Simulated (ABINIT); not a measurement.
Two runs on AgBr (F-43m).

Symmetry: F-43m, No. 216, cubic system. The conventional cell has a = 6.240 Å, b = 6.240 Å, c = 6.240 Å, α = 90.00°, β = 90.00°, γ = 90.00°. Ag has 4 Br at 2.70 Å nearest. Nearest to Br lie 4 Ag at 2.70 Å. Farther neighbours and most contacts between anions are not listed.

```xyz
2
Lattice="0.0000 3.1199 3.1199 3.1199 0.0000 3.1199 3.1199 3.1199 0.0000" Properties=species:S:1:pos:R:3 pbc="T T T"
Ag    0.0000    0.0000    0.0000
Br    4.6798    4.6798    4.6798
```

The cell and positions are those that the Materials Project relaxed with its own functionals (PBE, PBE+U or r2SCAN), kept fixed. This is not the form that AgBr usually takes at ambient conditions.

The first (ABINIT, G0W0 on LDA, norm-conserving files, 4×4×4 mesh, 69 bands, screening to 106.1 eV, Godby-Needs plasmon pole) moved the gap on the mesh from 0.79 eV to 2.06 eV.

**Question.** What gap does the second give (ABINIT, evGW0 on LDA, norm-conserving files, 4×4×4 mesh, 69 bands, screening to 106.1 eV, Godby-Needs plasmon pole, carried to self-consistency)?

2.29 eV, that is +0.24 eV from the first. Updating the levels in G widens the gap a little.

The 4×4×4 mesh is coarse for this cell, which bears on the long-range parts of exchange and screening.

A d shell, filled or nearly so, lies near the gap. One-shot GW converges very slowly in bands there, not always from below, and on a semilocal start the gap tends to come out low; starts rich in exact exchange can overshoot instead.

Measured cost of this study's runs, whether or not they are used above (ABINIT, LDA, AgBr, 2 atoms, cutoff 39 Ha), all on 8 MPI ranks of Arm Neoverse V1, shared host:

| run | k-mesh | bands | screening cutoff | frequencies | runs | wall time |
| --- | --- | --- | --- | --- | --- | --- |
| SCF | 6×6×6 | – | – | – | 1 | 9 s |
| states at fixed density | 4×4×4 | 75 | – | – | 1 | 12 s |
| screening | 4×4×4 | 69 | 3.9 Ha | plasmon pole | 1 | 12 s |
| G0W0 self-energy | 4×4×4 | 69 | 3.9 Ha | plasmon pole | 1 | 3.6 s |
| evGW0 self-energy, one cycle | 4×4×4 | 69 | 3.9 Ha | plasmon pole | 3 | 49 to 50 s each |

Each time is that of one step. Some steps read the files of earlier runs, which need not all be listed here.

[Paths, hosts, dates, memory and timing lines, banners, echoed tables and standing remarks are left out of the program output.]

[Logs are printed without paths, hosts, clocks, repeated set-up lines and the standing remarks that a program may print on its own settings, such as how far it seeks lower states.]

[Runs of the session that timed out or met a known fault of the program may be left out.]

[Hosts, paths, dates, database ids (printed as entryN), source tags and the programs' standing remarks are cut or masked in the printed files.]

[G0W0 gaps are taken among the corrected bands and points alone; a level outside them can change the order at an edge.]

[Where the unnamed code stands beside ABINIT at settings called matched, ABINIT's density can come from a denser mesh and the files from another edition; pairs whose starting gaps differed by over 0.03 eV were left out, so agreement reads better than it is.]
